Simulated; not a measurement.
**Magnetic state of GdB4 from several starts**

A self-consistent run ends on one state, which hangs on the start. Several orders of GdB4 are therefore started and their energies compared.

Program: an electronic-structure code. Level of theory: PBEsol with U = 6 eV on Gd f; plane-wave spin-polarised DFT, collinear, default PAW files, self-consistent single point. Results are calculated unless marked as measured.

### 1. Starting point

Symmetry: P4/mbm, No. 127, tetragonal system. The conventional cell has a = 7.138 Å, b = 7.138 Å, c = 4.045 Å, α = 90.00°, β = 90.00°, γ = 90.00°. Nearest to Gd lie 18 B at 2.74 to 3.08 Å. Nearest to B lie 6 B at 1.65 to 2.40 Å and 4 Gd at 2.74 Å. Nearest to B lie 6 B at 1.73 to 2.56 Å and 4 Gd at 2.76 to 2.84 Å. B has 5 B at 1.73 to 3.08 Å and 6 Gd at 2.88 to 3.08 Å nearest. Farther neighbours are not listed.

### 2. Start 1: ferro ++++

A self-consistent run from these starting moments shows which magnetic state they lead to.

All moments start parallel, the simplest order.

File input.yaml:

```yaml
crystal:
  lattice:
    - [5.0473395991, -5.047340087, 0.0]
    - [5.0473395991, 5.047340087, 0.0]
    - [0.0, 0.0, 4.04503389]
  atoms:
    - { symbol: Gd, position: [0.18301006, 0.81698994, 0.0], spin: 7.0 }
    - { symbol: Gd, position: [0.81698994, 0.18301006, 0.0], spin: 7.0 }
    - { symbol: Gd, position: [0.68301023, 0.68301023, 0.0], spin: 7.0 }
    - { symbol: Gd, position: [0.31698977, 0.31698977, 0.0], spin: 7.0 }
    - { symbol: B, position: [0.5, 0.0, 0.79656395] }
    - { symbol: B, position: [0.0, 0.5, 0.79656395] }
    - { symbol: B, position: [0.5, 0.0, 0.20343605] }
    - { symbol: B, position: [0.0, 0.5, 0.20343605] }
    - { symbol: B, position: [0.3246179, 0.03852977, 0.5] }
    - { symbol: B, position: [0.6753821, 0.96147023, 0.5] }
    - { symbol: B, position: [0.82461788, 0.46147013, 0.5] }
    - { symbol: B, position: [0.17538212, 0.53852987, 0.5] }
    - { symbol: B, position: [0.53852987, 0.17538212, 0.5] }
    - { symbol: B, position: [0.46147013, 0.82461788, 0.5] }
    - { symbol: B, position: [0.96147023, 0.6753821, 0.5] }
    - { symbol: B, position: [0.03852977, 0.3246179, 0.5] }
    - { symbol: B, position: [0.08753179, 0.08753179, 0.5] }
    - { symbol: B, position: [0.9124682, 0.9124682, 0.5] }
    - { symbol: B, position: [0.58753174, 0.41246826, 0.5] }
    - { symbol: B, position: [0.41246826, 0.58753174, 0.5] }
magnetization:
  spin_polarized: true
kpoints:
  mp_grid: { grid: [6, 6, 12] }
hamiltonian:
  xc: pbesol
  hubbard:
    sites: [{ species: Gd, l: f, u_eff: 6.0 }]
    projectors: ortho-atomic
scf:
  occupations: { method: fermi_dirac, width: 0.1 }
  lower_state_search: "off"
checkpoint:
  write: ground.run
  compress: false
  write_wavefunctions: false
  write_every: 100000
```

Command:

```bash
$ dft run input.yaml --threads 32 --pin off --max-ram 92160MiB --backend cuda --events-out ev --progress --plain --runs-dir out --max-vram 78GiB
```

Numbers of over 12 decimals in the logs are rounded to 6 here.

The log of the run:

```text
Warning: the atoms were moved onto the symmetric positions of the space group found under crystal.symmetry.tolerance 1.0e-5 (fractional; no operation is sought that the atoms, as they stand in a round, miss by more than twice it, and no atom is moved by as much as it), and the run uses the moved positions. Before a round's move an operation carried an atom to 1.72e-6 Å from where it should land, the largest such dist [...]
Engine: dft, aarch64-unknown-linux-gnu
Pseudopotentials: kind: paw
Pseudopotential: Gd, paw, valence charge 18, recommended cutoff 420 eV (normal), Gd.paw
Pseudopotential: B, paw, valence charge 3, recommended cutoff 420 eV (normal), B.paw
Functional definition: PBEsol
  exchange = pbesol_x
  correlation = pbesol_c
concurrent solve slots: 28 of 32 are kept, ahead of what memory takes: no pass of the eigensolver takes more rounds on 28
[...]
Crystal: 20 atoms, lattice volume = 206.100 Å³
Basis set: ecut = 420 eV, 4009 PW (Γ)
Bands: 94, of which v1, the nominal top of the filled ones, is band 60 counted from 1 (59 counted from 0)
Symmetry: 16 space group operations
Space group: P4/mbm (ITA 127), of the structure as read, at distance tolerance 5.9e-5 Å
Magnetic group: BNS 127.387 (UNI 1047), of the structure as read, at distance tolerance 5.9e-5 Å
k-points: 70 of 432
Non-local potential: Gd, projectors of the file, l = 0: 3, l = 1: 2, l = 2: 2, l = 3: 3
Non-local potential: B, projectors of the file, l = 0: 2, l = 1: 2, l = 2: 1
PAW form: soft (Blöchl's): semilocal exchange-correlation on the pseudo side does not see the compensation charge
PAW frozen core: Gd, regenerated for the run's functional, and the local potential with it (the file was generated under x = pbe(κ = 0.804, μ = 0.219515), c = pbe(β = 0.066725))
PAW frozen core: B, regenerated for the run's functional, and the local potential with it (the file was generated under x = pbe(κ = 0.804, μ = 0.219515), c = pbe(β = 0.066725))
PAW one-centre angular grid: Gd, 590 points (default); XC on 64 Gauss nodes
PAW one-centre angular grid: B, 110 points (default); XC on 64 Gauss nodes
Initial density: superposition of atomic densities (chi_scale 0.1, normalization cell, long waves kept (reshape's long-wave potential 0.00 eV rms))
Starting moments: Σ|m| = 28 μB on 4 of 20 sites
Initial wavefunctions: pseudopotential atomic-orbital guess
[...]
Functional: x = pbesol(κ = 0.804, μ = 0.123457), c = pbesol(β = 0.046)
SCF iter   1: F=—  HF=-39364.797480 eV  |F-HF|=—  |Δ(HF+E_count)|=         —  Δρ=2.44e-1 (↑1.80e-1 ↓2.44e-1)  dr2=3.45e1  dr2_m=8.24e1  M=28.596 μB ∫|m|=29.090 μB  β_m=1.00  ethr=3.10e-3  ⟨swp⟩=6.7  Hψ=55627  notcnv=0  defer=103
preconditioner: auto → Kerker (q_TF=auto, 2.493 Å⁻¹)  [metal: Δε(μ)=0.007 eV  Ē_g=13.322 eV  σ=0.100 eV  W_gap=0.02  n_scr=50 (ndim 8)  ℏωp=27.4 eV  f_vac=0.000  D(μ)=2.72/eV (n_scr^D=8)]
spin=Collinear: Kerker preconditioning applied to the charge; magnetization (m = ρ↑ − ρ↓) channel mixes plain (no charge-response kernel on spin).
SCF iter   2: F=—  HF=-39345.871943 eV  |F-HF|=—  |Δ(HF+E_count)|=    1.89e1  Δρ=4.55e-2 (↑2.84e-2 ↓4.55e-2)  dr2=1.70e1  dr2_m=7.34e-1  M=28.219 μB ∫|m|=28.807 μB  β_m=1.00  ethr=3.10e-3  ⟨swp⟩=3.7  Hψ=30491  notcnv=0  defer=1772
[...]
SCF iter   6: F=—  HF=-39364.470112 eV  |F-HF|=—  |Δ(HF+E_count)|=    1.64e0  Δρ=1.22e-3 (↑9.62e-4 ↓1.22e-3)  dr2=5.58e-3  dr2_m=5.71e-4  M=28.155 μB ∫|m|=28.704 μB  β_m=0.30  ethr=1.85e-5  ⟨swp⟩=2.0  Hψ=22918  notcnv=0  defer=1506
Mixer restart at iter 6: flushing history
spin-set hold released at iteration 6 (site moments contracting): the magnetisation degrees of freedom join the quasi-Newton model from the next iteration; the mixer history was flushed
SCF iter   7: F=—  HF=-39365.233248 eV  |F-HF|=—  |Δ(HF+E_count)|=   7.63e-1  Δρ=1.48e-3 (↑8.60e-4 ↓1.48e-3)  dr2=7.06e-3  dr2_m=7.76e-4  M=28.156 μB ∫|m|=28.697 μB  β_m=0.65  ethr=4.65e-6  ⟨swp⟩=2.0  Hψ=21050  notcnv=0  defer=1504
SCF iter   8: F=—  HF=-39366.003526 eV  |F-HF|=—  |Δ(HF+E_count)|=   7.70e-1  Δρ=1.91e-3 (↑1.91e-3 ↓2.11e-4)  dr2=4.74e-3  dr2_m=2.06e-3  M=28.157 μB ∫|m|=28.676 μB  β_m=0.57  ethr=4.65e-6  ⟨swp⟩=3.6  Hψ=27851  notcnv=0  defer=1504
SCF iter   9: F=—  HF=-39365.998683 eV  |F-HF|=—  |Δ(HF+E_count)|=   4.84e-3  Δρ=4.91e-4 (↑4.91e-4 ↓3.18e-4)  dr2=6.68e-5  dr2_m=3.03e-4  M=28.160 μB ∫|m|=28.681 μB  β_m=0.79  ethr=3.95e-6  ⟨swp⟩=2.1  Hψ=23501  notcnv=0  defer=1645
SCF iter  10: F=—  HF=-39365.999313 eV  |F-HF|=—  |Δ(HF+E_count)|=   6.30e-4  Δρ=1.64e-4 (↑1.64e-4 ↓5.95e-5)  dr2=3.06e-5  dr2_m=1.96e-5  M=28.161 μB ∫|m|=28.684 μB  β_m=0.89  ethr=5.57e-8  ⟨swp⟩=2.0  Hψ=21534  notcnv=0  defer=1645
SCF iter  11: F=—  HF=-39365.999322 eV  |F-HF|=—  |Δ(HF+E_count)|=   9.08e-6  Δρ=1.42e-5 (↑1.18e-5 ↓1.42e-5)  dr2=1.96e-6  dr2_m=1.54e-8  M=28.162 μB ∫|m|=28.685 μB  β_m=0.95  ethr=2.55e-8  ⟨swp⟩=2.0  Hψ=17870  notcnv=0  defer=1645
SCF iter  12: F=—  HF=-39365.999322 eV  |F-HF|=—  |Δ(HF+E_count)|=   1.51e-8  Δρ=3.64e-6 (↑3.04e-6 ↓3.64e-6)  dr2=1.55e-7  dr2_m=2.11e-9  M=28.162 μB ∫|m|=28.685 μB  β_m=0.97  ethr=1.64e-9  ⟨swp⟩=2.0  Hψ=19962  notcnv=0  defer=1645
SCF iter  13: F=-39365.999322 eV  HF=-39365.999322 eV  |F-HF|=8.77e-9  |Δ(HF+E_count)|=   1.22e-8  Δρ=9.88e-7 (↑9.79e-7 ↓9.88e-7)  dr2=1.69e-8  dr2_m=8.05e-11  M=28.162 μB ∫|m|=28.685 μB  ethr=8.33e-11  ⟨swp⟩=2.6  Hψ=22936  notcnv=0
SCF 1 converged in 13 iterations: F = -39365.999322 eV  dr2 = 1.69e-8
  greatest PAW one-centre occupation: 0.998 electrons in one spin orbital (limit 2), on the Gd atom at site 3 (counted from 0), in its partial waves of l = 0
SCF converged after 13 iterations
Magnetization: 28.1617 μB (74.0808 up, 45.9192 down)
Absolute magnetization: 28.6854 μB (∫|ρ↑−ρ↓|, with the PAW one-centre terms)
Spin contamination: 0.0922 ħ² per cell (⟨S²⟩ above its minimum at these occupations)
Per-site moments (μB) at R_I (Å): [(6.981061, 1.129933), (6.981061, 1.129933), (6.981061, 1.129933), (6.981061, 1.129933), (-0.00731025, 0.678897), (-0.00731025, 0.678897), (-0.00731025, 0.678897), (-0.00731025, 0.678897), (-0.00757207, 0.712838), (-0.00757207, 0.712838), (-0.00757207, 0.712838), (-0.00757207, 0.712838), (-0.00757207, 0.712838), (-0.00757207, 0.712838), (-0.00757207, 0.712838), (-0.0075720 [...]
Free energy (F): -39365.999322 eV
Harris-Foulkes:  -39365.999322 eV  (|F-HF|=8.77e-9)
Internal energy: -39365.926781 eV  (E = F + TS)
E sigma→0 (E₀):  -39365.963051 eV
Entropy (-TS):   -0.072542 eV (-3.627 meV/atom)
Fermi energy:    13.545045 eV
--- Per-component energies (eV) ---
  E_band       = 190.972512
  E_kinetic    = 2425.477935
  E_local      = -8191.651053  (includes V_loc(G=0)·N_el)
  E_nonlocal   = 1329.765878
  E_hartree    = 3403.133081
  E_xc         = -1455.402977
  E_vxc        = -1641.382129  (∫ρ·V_xc dr)
  E_hubbard    = 0.634288  (on-site DFT+U / exact-exchange correction)
  E_vhub       = -83.158005  (the Hubbard potential's part of the band-sum identity)
  E_paw        = -26585.877561  (= ΣΔE_a)
  E_vpaw       = -454.345609  (= ΣTr[D̂ρ^β])
  E_aug_tail   = -0.000050  (compensation charges beyond the density's cutoff)
  E_ewald      = -10294.886379
  E_core_change = 2.880058  (= ΣΔE_core)
  E_smearing   = -0.072542  (= −TS)
  E_closure    = 0.000000  (closes the sum)
  Σ components = -39365.999322   (vs F -39365.999322, Δ=0.00e0)
Occupation matrices written to <dir>
```

Wall time 4.5 s (1 × NVIDIA GB200 with 32 threads of Arm Neoverse V2, shared host); peak memory 1.5 GiB.

Site moment by atom:

```csv
atom,site moment (μB)
Gd1,6.98
Gd2,6.98
Gd3,6.98
Gd4,6.98
B5,-0.01
B6,-0.01
B7,-0.01
B8,-0.01
B9,-0.01
B10,-0.01
B11,-0.01
B12,-0.01
B13,-0.01
B14,-0.01
B15,-0.01
B16,-0.01
B17,-0.02
B18,-0.02
B19,-0.02
B20,-0.02
```

The run ends ferromagnetic, with moments up to 6.98 μB.

### 3. Order 2, typed as antiferro ++−−

Now an order with opposed moments, at the same cutoff and smearing.

input.yaml, as its differences from that of step 2:

```diff
@@ -8,4 +8,4 @@
     - { symbol: Gd, position: [0.81698994, 0.18301006, 0.0], spin: 7.0 }
-    - { symbol: Gd, position: [0.68301023, 0.68301023, 0.0], spin: 7.0 }
-    - { symbol: Gd, position: [0.31698977, 0.31698977, 0.0], spin: 7.0 }
+    - { symbol: Gd, position: [0.68301023, 0.68301023, 0.0], spin: -7.0 }
+    - { symbol: Gd, position: [0.31698977, 0.31698977, 0.0], spin: -7.0 }
     - { symbol: B, position: [0.5, 0.0, 0.79656395] }
```

The log of the run:

```text
[...]
device memory: the entry about to start is reckoned to put 30.4 GiB on a device that reports 168.2 GiB free (of which the cap on the GPU budget leaves the run 78.0 GiB)
GPU FFT provider: cuFFT
GPU libraries: cuBLAS 13.8.1, cuFFT 12.4.0, cuSOLVER 12.3.2
GPU matrix products: emulated (plane waves: as basis.precision tells), large ones in fixed point in workspaces of 1.00 GiB
Crystal: 20 atoms, lattice volume = 206.100 Å³
Basis set: ecut = 420 eV, 4009 PW (Γ)
Bands: 94, of which v1, the nominal top of the filled ones, is band 60 counted from 1 (59 counted from 0)
Symmetry: 8 space group operations
[...]
k-points: 91 of 432
[...]
Starting moments: Σ|m| = 28 μB on 4 of 20 sites
Starting magnetic order: altermagnet, d-wave, planar spin-momentum locking; spin-degenerate planes through Γ normal to [0 1 0], [1 0 0] of the run's lattice
[...]
GPU buffer pool allocated for 69120 grid points (all kernels)
GPU transforms: local potential and band sums: pruned to the plane-wave sphere, on 48×48×27
[...]
SCF iter   1: F=—  HF=-39365.099216 eV  |F-HF|=—  |Δ(HF+E_count)|=         —  Δρ=2.15e-1 (↑2.15e-1 ↓2.15e-1)  dr2=3.43e1  dr2_m=8.24e1  M=-0.000 μB ∫|m|=28.791 μB  β_m=1.00  ethr=3.10e-3  ⟨swp⟩=5.8  Hψ=76530  notcnv=0  defer=150
[...]
SCF iter  13: F=-39366.016860 eV  HF=-39366.016860 eV  |F-HF|=7.76e-9  |Δ(HF+E_count)|=   1.87e-8  Δρ=9.75e-7 (↑9.75e-7 ↓9.01e-7)  dr2=1.49e-8  dr2_m=5.72e-11  M=-0.000 μB ∫|m|=28.623 μB  ethr=8.33e-11  ⟨swp⟩=2.9  Hψ=30492  notcnv=0
SCF 1 converged in 13 iterations: F = -39366.016860 eV  dr2 = 1.49e-8
[...]
SCF converged after 13 iterations
Magnetization: -0.0000 μB (60.0000 up, 60.0000 down)
Absolute magnetization: 28.6259 μB (∫|ρ↑−ρ↓|, with the PAW one-centre terms)
[...]
Per-site moments (μB) at R_I (Å): [(6.988002, 1.129933), (6.988002, 1.129933), (-6.988002, 1.129933), (-6.988002, 1.129933), (2.557522563634365e-9, 0.678897), (2.5575222876364118e-9, 0.678897), (2.557522462748742e-9, 0.678897), (2.557522264916907e-9, 0.678897), (-0.000700612, 0.712838), (-0.000700612, 0.712838), (0.000700617, 0.712838), (0.000700617, 0.712838), (0.000700617, 0.712838), (0.000700617, 0.712838), (-0.000700612, 0.712838), (-0.000700612, 0.712838), (-0.00901478, 0.712838), (-0.00901478, 0.712838), (0.00901478, 0.712838), (0.00901478, 0.712838)]
Free energy (F): -39366.016860 eV
[...]
Internal energy: -39365.945735 eV  (E = F + TS)
E sigma→0 (E₀):  -39365.981298 eV
Entropy (-TS):   -0.071125 eV (-3.556 meV/atom)
Fermi energy:    13.534237 eV
[...]
Occupation matrices written to <dir>
```

It took 4 s on 1 × NVIDIA GB200 with 32 threads; peak memory 1.8 GiB; 18 s of CPU time.

Site moment by atom:

```csv
atom,site moment (μB)
Gd1,6.99
Gd2,6.99
Gd3,-6.99
Gd4,-6.99
B5,0.00
B6,0.00
B7,0.00
B8,0.00
B9,0.00
B10,0.00
B11,0.00
B12,0.00
B13,0.00
B14,0.00
B15,0.00
B16,0.00
B17,-0.01
B18,-0.01
B19,0.01
B20,0.01
```

The run ends antiferromagnetic, with moments up to 6.99 μB, 0.877 meV an atom below the first run in free energy.

### 4. Start 3: antiferro +−+−

A self-consistent run from these starting moments shows which magnetic state they lead to.

input.yaml, as its differences from that of step 3:

```diff
@@ -7,4 +7,4 @@
     - { symbol: Gd, position: [0.18301006, 0.81698994, 0.0], spin: 7.0 }
-    - { symbol: Gd, position: [0.81698994, 0.18301006, 0.0], spin: 7.0 }
-    - { symbol: Gd, position: [0.68301023, 0.68301023, 0.0], spin: -7.0 }
+    - { symbol: Gd, position: [0.81698994, 0.18301006, 0.0], spin: -7.0 }
+    - { symbol: Gd, position: [0.68301023, 0.68301023, 0.0], spin: 7.0 }
     - { symbol: Gd, position: [0.31698977, 0.31698977, 0.0], spin: -7.0 }
```

The log of the run:

```text
[...]
Crystal: 20 atoms, lattice volume = 206.100 Å³
Basis set: ecut = 420 eV, 4009 PW (Γ)
Bands: 94, of which v1, the nominal top of the filled ones, is band 60 counted from 1 (59 counted from 0)
Symmetry: 4 space group operations
[...]
k-points: 112 of 432 (time reversal used)
[...]
Free energy (F): -39366.043464 eV
[...]
Internal energy: -39365.972391 eV  (E = F + TS)
E sigma→0 (E₀):  -39366.007927 eV
Entropy (-TS):   -0.071073 eV (-3.554 meV/atom)
Fermi energy:    13.541377 eV
[...]
Occupation matrices written to <dir>
[key lines of the parts left out:]
SCF converged after 13 iterations
Magnetization: 0.0000 μB (60.0000 up, 60.0000 down)
```

Elapsed: 4.6 s, on 1 × NVIDIA GB200 with 32 threads; peak memory 2 GiB; 22 s of CPU time.

Site moment by atom:

```csv
atom,site moment (μB)
Gd1,7.00
Gd2,-7.00
Gd3,7.00
Gd4,-7.00
B5,0.00
B6,0.00
B7,0.00
B8,0.00
B9,0.00
B10,0.00
B11,0.00
B12,0.00
B13,0.01
B14,-0.01
B15,-0.01
B16,0.01
B17,0.01
B18,-0.01
B19,0.01
B20,-0.01
```

The run ends antiferromagnetic, with moments up to 7.00 μB, 2.21 meV an atom below the first run in free energy.

### 5. Order 4, typed as antiferro q=(1/2,1/2,1/2) +−+−+−+−

Wavevectors q are in fractions of the reciprocal vectors of the first cell as typed.

The cell is doubled to 40 atoms to hold this order.

File input.yaml:

```yaml
crystal:
  lattice:
    - [10.0946791982, -10.094680174, 0.0]
    - [10.0946791982, 0.0, 0.0]
    - [5.0473395991, -5.047340087, 4.04503389]
  atoms:
    - { symbol: Gd, position: [0.68301006, 0.81698994, 0.0], spin: 7.0 }
    - { symbol: Gd, position: [0.18301006, 0.81698994, 0.0], spin: -7.0 }
    - { symbol: Gd, position: [0.31698994, 0.18301006, 0.0], spin: 7.0 }
    - { symbol: Gd, position: [0.81698994, 0.18301006, 0.0], spin: -7.0 }
    - { symbol: Gd, position: [0.0, 0.68301023, 0.0], spin: 7.0 }
    - { symbol: Gd, position: [0.5, 0.68301023, 0.0], spin: -7.0 }
    - { symbol: Gd, position: [0.0, 0.31698977, 0.0], spin: 7.0 }
    - { symbol: Gd, position: [0.5, 0.31698977, 0.0], spin: -7.0 }
    - { symbol: B, position: [0.851718025, 0.0, 0.79656395] }
    - { symbol: B, position: [0.351718025, 0.0, 0.79656395] }
    - { symbol: B, position: [0.351718025, 0.5, 0.79656395] }
    - { symbol: B, position: [0.851718025, 0.5, 0.79656395] }
    - { symbol: B, position: [0.148281975, 0.0, 0.20343605] }
    - { symbol: B, position: [0.648281975, 0.0, 0.20343605] }
    - { symbol: B, position: [0.648281975, 0.5, 0.20343605] }
    - { symbol: B, position: [0.148281975, 0.5, 0.20343605] }
    - { symbol: B, position: [0.893044065, 0.03852977, 0.5] }
    - { symbol: B, position: [0.393044065, 0.03852977, 0.5] }
    - { symbol: B, position: [0.606955935, 0.96147023, 0.5] }
    - { symbol: B, position: [0.106955935, 0.96147023, 0.5] }
    - { symbol: B, position: [0.931573875, 0.46147013, 0.5] }
    - { symbol: B, position: [0.431573875, 0.46147013, 0.5] }
    - { symbol: B, position: [0.568426125, 0.53852987, 0.5] }
    - { symbol: B, position: [0.068426125, 0.53852987, 0.5] }
    - { symbol: B, position: [0.931573875, 0.17538212, 0.5] }
    - { symbol: B, position: [0.431573875, 0.17538212, 0.5] }
    - { symbol: B, position: [0.568426125, 0.82461788, 0.5] }
    - { symbol: B, position: [0.068426125, 0.82461788, 0.5] }
    - { symbol: B, position: [0.893044065, 0.6753821, 0.5] }
    - { symbol: B, position: [0.393044065, 0.6753821, 0.5] }
    - { symbol: B, position: [0.606955935, 0.3246179, 0.5] }
    - { symbol: B, position: [0.106955935, 0.3246179, 0.5] }
    - { symbol: B, position: [0.75, 0.08753179, 0.5] }
    - { symbol: B, position: [0.25, 0.08753179, 0.5] }
    - { symbol: B, position: [0.75, 0.9124682, 0.5] }
    - { symbol: B, position: [0.25, 0.9124682, 0.5] }
    - { symbol: B, position: [0.83753174, 0.41246826, 0.5] }
    - { symbol: B, position: [0.33753174, 0.41246826, 0.5] }
    - { symbol: B, position: [0.66246826, 0.58753174, 0.5] }
    - { symbol: B, position: [0.16246826, 0.58753174, 0.5] }
magnetization:
  spin_polarized: true
kpoints:
  mp_grid: { grid: [3, 6, 12] }
hamiltonian:
  xc: pbesol
  hubbard:
    sites: [{ species: Gd, l: f, u_eff: 6.0 }]
    projectors: ortho-atomic
scf:
  occupations: { method: fermi_dirac, width: 0.1 }
  lower_state_search: "off"
checkpoint:
  write: ground.run
  compress: false
  write_wavefunctions: false
  write_every: 100000
```

The log of the run:

```text
Error: lattice basis is severely non-reduced: shortest translation is 8.0901 Å, but the {-1,0,1}³ search on the as-given basis sees 8.2045 Å — symmetry detection works on the as-given basis, and so does FFT-grid sizing under basis.fft_grid_basis: typed, and both would misbehave. In the place of this lattice type its Niggli-reduced vectors on the same Cartesian axes, the atoms on those, and anew each key that counts a [...]
```

Wall time 0.03 s (32 threads); peak memory 0.035 GiB.

The input was rejected at the start.

The program's message: “Error: lattice basis is severely non-reduced: shortest translation is 8.0901 Å, but the {-1,0,1}³ search on the as-given basis sees 8.2045 Å — symmetry detection works on the as-given basis, and so do …”

[end of part 1 of 2]

[Logs and program files are shortened in this print: banners, set-up blocks, solver, clock and traceback lines can be left out without a mark of their own.]

[Logs are printed without paths, hosts, clocks, repeated set-up lines and the standing remarks that a program may print on its own settings, such as how far it seeks lower states.]

[Hosts, paths, dates, database ids (printed as entryN), source tags and the programs' standing remarks are cut or masked in the printed files.]

[Where a cell is said to come from a database of computed structures, the database is the Materials Project.]
